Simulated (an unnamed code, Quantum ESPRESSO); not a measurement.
## CaF2 (fluorite): bulk modulus from a few volumes

How stiff is fluorite CaF2 under hydrostatic load? Each row scales the relaxed cell evenly and relaxes the atoms. The phase is followed to these pressures whether or not it stays the stable one.

Calculated with the unnamed code, PBEsol, PAW files of the set soft_1, cutoff 600 eV, Fermi–Dirac smearing 0.02 eV, k-mesh 9×9×9, no spin polarisation, no spin-orbit coupling.

Reference cell, relaxed at zero pressure with PBEsol (Fm-3m): a = 3.8325 Å, b = 3.8325 Å, c = 3.8325 Å, α = 60.00°, β = 60.00°, γ = 60.00°.

```
atom       x       y       z
  Ca  0.0000  0.0000  0.0000
   F  0.2500  0.2500  0.2500
   F  0.7500  0.7500  0.7500
```

| V (Å³/atom) | V/V0 | P (GPa) | E − E0 (meV/atom) |
| --- | --- | --- | --- |
| 12.4716 | 0.9400 | 6.177 | 14.5 |
| 13.0023 | 0.9800 | 1.843 | 1.5 |
| 13.5330 | 1.0200 | −1.626 | 1.4 |
| 13.7983 | 1.0400 | −3.092 | 5.3 |
| 14.0637 | 1.0600 | −4.405 | 11.5 |

V0 = 13.2676 Å³ an atom, where the residual pressure P0 is +0.013 GPa. **Question.** Fit the Birch–Murnaghan law and give the pressure and the energy at V = 12.7369 Å³ an atom, a row left out above.

With the Eulerian strain f = ½[(V0/V)^(2/3) − 1] and F = (P − P0)/[3f(1 + 2f)^(5/2)], the third-order law is the line F = B0 + (3/2) B0 (B′ − 4) f.

| f | F (GPa) |
| --- | --- |
| 0.02105 | 88.02 |
| 0.00678 | 87.01 |
| −0.00656 | 86.10 |
| −0.01290 | 85.63 |
| −0.01905 | 85.18 |

A straight line through the 5 rows: the means are −0.002136 for f and 86.388 for F, Σ(Δx)² = 0.001039 and ΣΔxΔy = 0.07325, so the slope is 0.07325/0.001039 = 70.528 and the intercept 86.388 − (70.528)(−0.002136) = 86.539.

Hence B0 = 86.5 GPa and B′ = 4 + (70.5)/(1.5 × 86.5) = 4.54. For the withheld volume f = 0.01379, F = 87.51 GPa and P = 3.89 GPa. The run itself gives 3.89 GPa, so the estimate misses by 0.00 GPa, a rounding's worth.

Integrating the same law gives E − E0 = (9/2) B0 V0 f²[1 + (B′ − 4) f] + P0(V0 − V), with 1 GPa Å³ = 6.2415 meV: 6.2 meV an atom. The run itself gives 6.2 meV, so the estimate misses by 0.0 meV, a rounding's worth.

The same fit over all rows at other levels or in other programs gives B0 = 87 GPa with PBEsol (Quantum ESPRESSO, GBRV).

Measured volume: 13.588 Å³ an atom (doi:10.1107/S1600576714003379, 298 K), so V0 is −2.4 % off. A stiffness follows the volume as d ln B/d ln V = −B′, which moves B0 by about −10 % when it is taken at the measured volume.

The calculation is for a static lattice, while measurements hold thermal and zero-point motion.

Wall times in the study that this comes from, which may hold more runs than are used here (PBEsol, CaF2, 3 atoms, k-mesh 9×9×9), on shared hosts:

| program | run | cutoff | hardware | runs | wall time |
| --- | --- | --- | --- | --- | --- |
| unnamed code | cell relaxation | 600 eV | 8 threads of Arm Neoverse V1 | 1 | 1.6 s |
| unnamed code | relaxation of atoms and bands | 600 eV | 8 threads of Arm Neoverse V1 | 7 | 1.3 to 1.7 s each |

[Logs are printed without paths, hosts, clocks, repeated set-up lines and the standing remarks that a program may print on its own settings, such as how far it seeks lower states.]

[This study's Quantum ESPRESSO runs used version 7.5.]
